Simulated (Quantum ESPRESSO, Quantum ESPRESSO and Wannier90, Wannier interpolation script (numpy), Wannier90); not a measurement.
# Ir: Hall response at cheaper and tighter settings

Cheaper and tighter settings are run for Ir. Which results move, and what do they cost?

Calculated with Quantum ESPRESSO and Wannier90; PBE, plane waves, spinors with spin–orbit coupling; Wannier interpolation.

The database entry behind the starting cell differs from later determinations by our own check (0.1 to 0.3 % short, probably kX units), so it need not match the best structure at ambient conditions.

## 1. The structure

The structure is cubic, space group Fm-3m (No. 225). Conventional cell: a = 3.831 Å, b = 3.831 Å, c = 3.831 Å, α = 90.00°, β = 90.00°, γ = 90.00°. Nearest to Ir lie 12 Ir at 2.71 Å.

The cell is taken from the Crystallography Open Database. 

## 2. The state with spin–orbit coupling, Quantum ESPRESSO

A spin Hall current needs spin–orbit coupling here, so the states are spinors from the start. The run fixes the density and the energy scale for the windows of the Wannier step.

File scf.in:

```
&control
  calculation = 'scf', prefix = 'w', outdir = './tmp', pseudo_dir = './pseudo'
/
&system
  ibrav = 0, nat = 1, ntyp = 1
  ecutwfc = 51
  occupations = 'smearing', smearing = 'fd', degauss = 0.003675
  nbnd = 29
  noncolin = .true., lspinorb = .true.
/
&electrons
  conv_thr = 1e-09, mixing_beta = 0.4, mixing_mode = 'plain', electron_maxstep = 100
/
CELL_PARAMETERS angstrom
 0.00000000 1.91560000 1.91560000
 1.91560000 0.00000000 1.91560000
 1.91560000 1.91560000 0.00000000
ATOMIC_SPECIES
 Ir 1.0 Ir.upf
ATOMIC_POSITIONS crystal
 Ir 0.00000000 0.00000000 0.00000000
K_POINTS automatic
 8 8 8 0 0 0
```

On the command line:

```
$ OMP_NUM_THREADS=1 mpirun -n 8 pw.x -nk 8 -in scf.in > scf.out
```

The log of the run:

```text
[excerpt: banner, timings and solver notes left out]
Program PWSCF v.7.5 starts
     bravais-lattice index     =            0
     lattice parameter (alat)  =       5.1194  a.u.
     unit-cell volume          =      94.8727 (a.u.)^3
     number of atoms/cell      =            1
     number of atomic types    =            1
     number of electrons       =        17.00
     number of Kohn-Sham states=           29
[...]
Called by electrons:
     Called by c_bands:
     Called by *egterg:
     Called by h_psi:
                                        0.00s GPU  (     146 calls)
     General routines
     Parallel routines
=------------------------------------------------------------------------------=
   JOB DONE.
=------------------------------------------------------------------------------=
=------------------------------------------------------------------------------=
   JOB DONE.
=------------------------------------------------------------------------------=
[key lines of the parts left out:]
!    total energy              =    -230.70502707 Ry
the Fermi energy is    26.1872 ev
convergence has been achieved in   7 iterations
```

It took 3 s on 8 MPI ranks of Arm Neoverse V1, shared host; 23 s of CPU time.

Numbers from this step:

| Item | Value |
| --- | --- |
| Fermi energy | 26.19 eV |

The run, held to time reversal, converged; its Fermi energy lies at 26.19 eV on this program's zero.

## 3. Non-self-consistent run

This interface needs every point of a uniform mesh, without symmetry, and many empty states for the outer window.

File nscf.in:

```
&control
  calculation = 'nscf', prefix = 'w', outdir = './tmp', pseudo_dir = './pseudo', verbosity = 'low'
/
&system
  ibrav = 0, nat = 1, ntyp = 1
  ecutwfc = 51
  occupations = 'smearing', smearing = 'fd', degauss = 0.003675
  nbnd = 46
  noncolin = .true., lspinorb = .true.
  nosym = .true., noinv = .true.
/
&electrons
  conv_thr = 1e-09, mixing_beta = 0.4, mixing_mode = 'plain', electron_maxstep = 100, diago_full_acc = .true.
/
CELL_PARAMETERS angstrom
 0.00000000 1.91560000 1.91560000
 1.91560000 0.00000000 1.91560000
 1.91560000 1.91560000 0.00000000
ATOMIC_SPECIES
 Ir 1.0 Ir.upf
ATOMIC_POSITIONS crystal
 Ir 0.00000000 0.00000000 0.00000000
K_POINTS crystal
125
 0.0000000000 0.0000000000 0.0000000000 0.00800000
 0.0000000000 0.0000000000 0.2000000000 0.00800000
 0.0000000000 0.0000000000 0.4000000000 0.00800000
 ... (the rest of the uniform mesh)
```

On the command line:

```
$ OMP_NUM_THREADS=1 mpirun -n 8 pw.x -nk 8 -in nscf.in > nscf.out
```

The log of the run:

```text
[excerpt: banner, timings and solver notes left out]
[banner, memory and clock lines left out]
     bravais-lattice index     =            0
     lattice parameter (alat)  =       5.1194  a.u.
     unit-cell volume          =      94.8727 (a.u.)^3
     number of atoms/cell      =            1
     number of atomic types    =            1
     number of electrons       =        17.00
     number of Kohn-Sham states=           46
     kinetic-energy cutoff     =      51.0000  Ry
     charge density cutoff     =     204.0000  Ry
[...]
Dense  grid:     4645 G-vectors     FFT dimensions: (  24,  24,  24)
     The potential is recalculated from file :
     ./tmp/w.save/charge-density
     Starting wfcs are   20 randomized atomic wfcs +   26 random wfcs
     Band Structure Calculation
     End of band structure calculation
     Number of k-points >= 100: set verbosity='high' to print the bands.
     the Fermi energy is    26.5266 ev
     (compare with:    26.1872 eV, computed in scf)
     XML data file, pseudopotentials, collected wavefunctions
                                        0.00s GPU  (     665 calls)
                                        0.00s GPU  (     665 calls)
```

Wall time 19 s (8 MPI ranks); 2.5 min of CPU time.

## 4. The interface to Wannier90

Overlaps between neighbouring points give spreads and the position operator; the spin matrices serve the spin current.

File pw2wan.in:

```
&inputpp
  outdir = './tmp', prefix = 'w', seedname = 'w'
  write_mmn = .true., write_amn = .true., write_spn = .true., spn_formatted = .true.
/
```

On the command line:

```
$ OMP_NUM_THREADS=1 mpirun -n 8 pw2wannier90.x -in pw2wan.in > pw2wannier90.out
```

The log of the run:

```text
[excerpt: banner, timings and solver notes left out]
[banner, memory and clock lines left out]
     Reading nscf_save data
     ./tmp/w.save/
     IMPORTANT: XC functional enforced from input :
     Exchange-correlation= PBE
                           (   1   4   3   4   0   0   0)
     Any further DFT definition will be discarded
     Please, verify this is what you really want
     Reading collected, re-writing distributed wavefunctions
      Spin CASE ( non-collinear )
  Wannier mode is: standalone
  -----------------
  *** Reading nnkp
  -----------------
[...]
0.000000    0.000000    0.000000  1  1  1    1.000000
[... cut ...]
  *** Compute  A projections
  Number of local k points =      125
  AMN calculated
  ---------------
  *** Compute  M
  ---------------
  Number of local k points =      125
  MMN calculated
  ------------------
  *** Compute  Spin
  ------------------
  Number of local k points =      125
  SPIN calculated
  *** Orbital terms are not computed
  *** SHC terms are not computed
  ----------------
  *** Write bands
  ----------------
  *** Plot info is not printed
  *** Parity info is not printed
  ------------
  *** Stop pp
  ------------
     Internal routines:
     Internal routines:
```

Elapsed: 6.3 s, on 8 MPI ranks.

## 5. Wannier90

Wannier90 first disentangles the subspace, then fixes the gauge.

File w.win:

```
num_wann = 18
num_bands = 38
exclude_bands = 1-8
dis_win_max = 69.41
dis_froz_max = 28.19
dis_num_iter = 200
dis_conv_tol = 1e-7
dis_mix_ratio = 0.8
num_iter = 200
conv_tol = 1e-6
conv_window = 4
num_print_cycles = 50
guiding_centres = true
spinors = true
spn_formatted = true
write_u_matrices = true
begin projections
f=0.000000,0.000000,0.000000:s;p;d
end projections
begin unit_cell_cart
ang
 0.00000000 1.91560000 1.91560000
 1.91560000 0.00000000 1.91560000
 1.91560000 1.91560000 0.00000000
end unit_cell_cart
begin atoms_frac
Ir 0.00000000 0.00000000 0.00000000
end atoms_frac
mp_grid = 5 5 5
begin kpoints
 0.0000000000 0.0000000000 0.0000000000
 0.0000000000 0.0000000000 0.2000000000
 0.0000000000 0.0000000000 0.4000000000
 ... (the rest of the uniform mesh)
end kpoints
```

On the command line:

```
$ OMP_NUM_THREADS=1 mpirun -n 8 wannier90.x w > wannier90.out
```

The log of the run:

```text
[excerpt: banners, tables of k-points and intermediate centres left out]
                                    SYSTEM
                                    ------
                              Lattice Vectors (Ang)
                    a_1     0.000000   1.915600   1.915600
                    a_2     1.915600   0.000000   1.915600
                    a_3     1.915600   1.915600   0.000000
                   Unit Cell Volume:      14.05868  (Ang^3)
                        Reciprocal-Space Vectors (Ang^-1)
                    b_1    -1.640005   1.640005   1.640005
[...]
 All done: wannier90 exiting
```

Read from the output:

```
gauge-invariant spread : 14.10 Å²
diagonal spread        : 0.002042 Å²
off-diagonal spread    : 8.725 Å²
total spread           : 22.83 Å²
```

Interpolated by postw90 (geninterp) along a path through the zone, the model misses the run's bands near the Fermi energy by 24 meV r.m.s. (162 meV at most).

## 6. Interpolation on dense meshes

The spin Berry curvature peaks sharply where spin–orbit coupling splits states near the Fermi energy, so the sum is repeated on finer meshes, and a temperature smooths the occupation step.

A script takes Wannier90's subspace and gauge as they are, with no iterations of its own, and reads the exact spin matrices. Pairs of states closer than 0.02 eV are damped in the spin and orbital sums (the key broadening serves the optics alone). Meshes are rounded to multiples of the Wannier mesh, and the results are averaged over the point group, which imposes its zeros and equalities. 

File berry.in:

```
seed = w
model = wannier90
reduce_mesh = true
fermi_energy = 26.18716
temperature = 300
threads = 8
electrons = 9
meshes = 45 45 45  95 95 95  140 140 140
outer_window = 14.76 69.41
frozen_window = 14.76 28.19
broadening = 0.2
```

On the command line:

```
$ python berry.py berry.in
```

The log of the run:

```text
Wannier interpolation of Berry-phase quantities

 bands 38, functions 18, k-points 125 (5 5 5), neighbours 8
 states in the outer window: 32 to 36; frozen: 10 to 12
 subspace: Omega_I = 14.1040 A^2 [...]; least singular value of the projections 8.98e-02; [...]; share on the trial orbitals 0.9906
 total spread 22.8309 A^2
   n      centre (A)                     spread (A^2)
   1    0.0000    0.0000    0.0000     1.5444
   2    0.0000    0.0000    0.0000     1.5444
   3    0.0000    0.0000    0.0000     1.9068
   4    0.0000    0.0000    0.0000     1.9068
   5    0.0000    0.0000    0.0000     1.9070
   6    0.0000    0.0000    0.0000     1.9070
[...]
sums are averaged over 96 operations of the point group (48 with time reversal)
 Fermi level of the model for 9 electrons at 300 K: 26.1802 eV (-7 meV from the typed one)
 model ready after 2 s

 anomalous Hall conductivity at the Fermi level (S/cm)
   mesh            T = 0: yz          zx          xy    |  T: yz          zx          xy       seconds   points summed
   45   45   45          0.0         0.0         0.0  |         0.0         0.0         0.0       6.6     91125
   95   95   95          0.0         0.0         0.0  |         0.0         0.0         0.0       2.2     27500
  140  140  140          0.0         0.0         0.0  |         0.0         0.0         0.0       5.7     78000
 mesh 45 45 45: spin Hall z:xy x:yz y:zx     281.1     281.1     281.1; orbital    4986.2    4986.2    4986.2; Nernst   0.000   0.000   0.000
 mesh 95 95 95: spin Hall z:xy x:yz y:zx     279.7     279.7     279.7; orbital    4986.1    4986.1    4986.1; Nernst   0.000   0.000   0.000
 mesh 140 140 140: spin Hall z:xy x:yz y:zx     281.8     281.8     281.8; orbital    4986.2    4986.2    4986.2; Nernst   0.000   0.000   0.000
 largest part removed by the averaging on the shifted mesh 45 45 45 (noise of model and mesh): ahc 0, shc 8, ohc 11

 at the Fermi level, T = 300 K: states below 9.001, density of states 0.900 /eV a cell
[...]
plasma energies xx yy zz (eV):   10.124   10.124   10.124
[...]
spin Hall conductivity ((hbar/e) S/cm); rows current, columns field
   x         0.0        0.0        0.0
             0.0        0.0      281.8
             0.0     -281.8        0.0
   y         0.0        0.0     -281.8
             0.0        0.0        0.0
           281.8        0.0        0.0
   z         0.0      281.8        0.0
          -281.8        0.0        0.0
             0.0        0.0        0.0
 orbital (atom-centred) Hall conductivity ((hbar/e) S/cm); rows current, columns field
   x         0.0        0.0        0.0
             0.0        0.0     4986.2
             0.0    -4986.2        0.0
   y         0.0        0.0    -4986.2
             0.0        0.0        0.0
          4986.2        0.0        0.0
   z         0.0     4986.2        0.0
         -4986.2        0.0        0.0
             0.0        0.0        0.0
[...]
done after 17 s
```

It took 17 s on 8 threads; peak memory 0.19 GiB.

The model follows the run's bands within 1.5 eV of the Fermi energy to 24 meV r.m.s. and 162 meV at worst, inside the 50 and 400 meV that were set as limits.

On the meshes from coarse to fine the spin Hall component z:xy at 300 K reads 281, 280 and 282 (hbar/e) S/cm. The last step changes it by under 1 %, so at the Fermi energy the sum has settled for this model.

T = 300 K, mesh [140, 140, 140]. The spin Hall conductivity, z:xy = x:yz = y:zx by shift of the Fermi energy, zero at the neutral filling:

| shift of the Fermi energy (eV) | spin Hall conductivity, z:xy = x:yz = y:zx ((hbar/e) S/cm) |
| --- | --- |
| -1.50 | -524 |
| -1.40 | -593 |
| -1.35 | -625 |
| -1.25 | -684 |
| -1.20 | -713 |
| -1.10 | -679 |
| -1.00 | -496 |
| -0.95 | -445 |
| -0.85 | -370 |
| -0.75 | -306 |
| -0.70 | -275 |
| -0.60 | -212 |
| -0.55 | -180 |
| -0.45 | -114 |
| -0.35 | -40.9 |
| -0.30 | -2.4 |
| -0.20 | 82.1 |
| -0.10 | 176 |
| -0.05 | 227 |
| 0.00 | 282 |
| 0.05 | 340 |
| 0.10 | 401 |
| 0.20 | 533 |
| 0.30 | 672 |
| 0.35 | 742 |
| 0.45 | 886 |
| 0.55 | 1045 |
| 0.60 | 1144 |
| 0.70 | 1422 |
| 0.75 | 1590 |
| 0.85 | 1898 |
| 0.95 | 2043 |
| 1.00 | 2057 |
| 1.10 | 2018 |
| 1.20 | 1918 |
| 1.25 | 1854 |
| 1.35 | 1716 |
| 1.40 | 1646 |
| 1.50 | 1519 |

## 7. The state with spin–orbit coupling, Quantum ESPRESSO

The chain is run anew with the cutoff, the self-consistent mesh, the Wannier mesh and the top of the frozen window raised together, so their effects aren't told apart.

Changes to scf.in since step 2:

```diff
@@ -5,3 +5,3 @@
   ibrav = 0, nat = 1, ntyp = 1
-  ecutwfc = 51
+  ecutwfc = 58
   occupations = 'smearing', smearing = 'fd', degauss = 0.003675
@@ -22,2 +22,2 @@
 K_POINTS automatic
- 8 8 8 0 0 0
+ 9 9 9 0 0 0
```

On the command line:

```
$ OMP_NUM_THREADS=1 mpirun -n 8 pw.x -nk 8 -in scf.in > scf.out
```

The log of the run:

```text
[excerpt: banner, timings and solver notes left out]
[banner, memory and clock lines left out]
     bravais-lattice index     =            0
     lattice parameter (alat)  =       5.1194  a.u.
     unit-cell volume          =      94.8727 (a.u.)^3
     number of atoms/cell      =            1
     number of atomic types    =            1
     number of electrons       =        17.00
     number of Kohn-Sham states=           29
[...]
The total energy is F=E-TS. E is the sum of the following terms:
     one-electron contribution =     -32.81213124 Ry
     hartree contribution      =      28.99235034 Ry
     xc contribution           =     -43.87993574 Ry
     ewald contribution        =    -183.01657649 Ry
     convergence has been achieved in   7 iterations
     XML data file, charge density, pseudopotentials, collected wavefunctions
                                        0.00s GPU  (     169 calls)
                                        0.00s GPU  (     169 calls)
[key lines of the parts left out:]
!    total energy              =    -230.71653720 Ry
the Fermi energy is    26.1486 ev
```

Run time: 3.7 s. Hardware: 8 MPI ranks.

Read from the output:

| Property | Result |
| --- | --- |
| Fermi energy | 26.15 eV |

The run, held to time reversal, converged; its Fermi energy lies at 26.15 eV on this program's zero.

Against the run before, the free energy moves by -157 meV an atom.

## 8. Subspace and localisation

Wannier90 is run for this member, with up to 200 localisation steps.

Changes to w.win since step 5:

```diff
@@ -4,3 +4,3 @@
 dis_win_max = 69.41
-dis_froz_max = 28.19
+dis_froz_max = 29.15
 dis_num_iter = 200
@@ -28,7 +28,7 @@
 end atoms_frac
-mp_grid = 5 5 5
+mp_grid = 6 6 6
 begin kpoints
  0.0000000000 0.0000000000 0.0000000000
- 0.0000000000 0.0000000000 0.2000000000
- 0.0000000000 0.0000000000 0.4000000000
+ 0.0000000000 0.0000000000 0.1666666667
+ 0.0000000000 0.0000000000 0.3333333333
  ... (the rest of the uniform mesh)
```

On the command line:

```
$ OMP_NUM_THREADS=1 mpirun -n 8 wannier90.x w > wannier90.out
```

The log of the run:

```text
[excerpt: banners, tables of k-points and intermediate centres left out]
                                    SYSTEM
                                    ------
                              Lattice Vectors (Ang)
                    a_1     0.000000   1.915600   1.915600
                    a_2     1.915600   0.000000   1.915600
                    a_3     1.915600   1.915600   0.000000
                   Unit Cell Volume:      14.05868  (Ang^3)
                        Reciprocal-Space Vectors (Ang^-1)
                    b_1    -1.640005   1.640005   1.640005
[...]
 All done: wannier90 exiting
```

This step gave:

```yaml
gauge_invariant_spread: 14.66 Å²
diagonal_spread: 0.001653 Å²
off_diagonal_spread: 9.066 Å²
total_spread: 23.73 Å²
```

Interpolated by postw90 (geninterp) along a path through the zone, the model misses the run's bands near the Fermi energy by 8.4 meV r.m.s. (63 meV at most).

[end of part 1 of 2]

[Logs and program files are shortened in this print: banners, set-up blocks, solver, clock and traceback lines can be left out without a mark of their own.]

[Logs are printed without paths, hosts, clocks, repeated set-up lines and the standing remarks that a program may print on its own settings, such as how far it seeks lower states.]

[Hosts, paths, dates, database ids (printed as entryN), source tags and the programs' standing remarks are cut or masked in the printed files.]

[Where a cell is said to come from a database of computed structures, the database is the Materials Project.]

[Lattice constants of own cells that a recipe calls measured were typed without a cited source.]
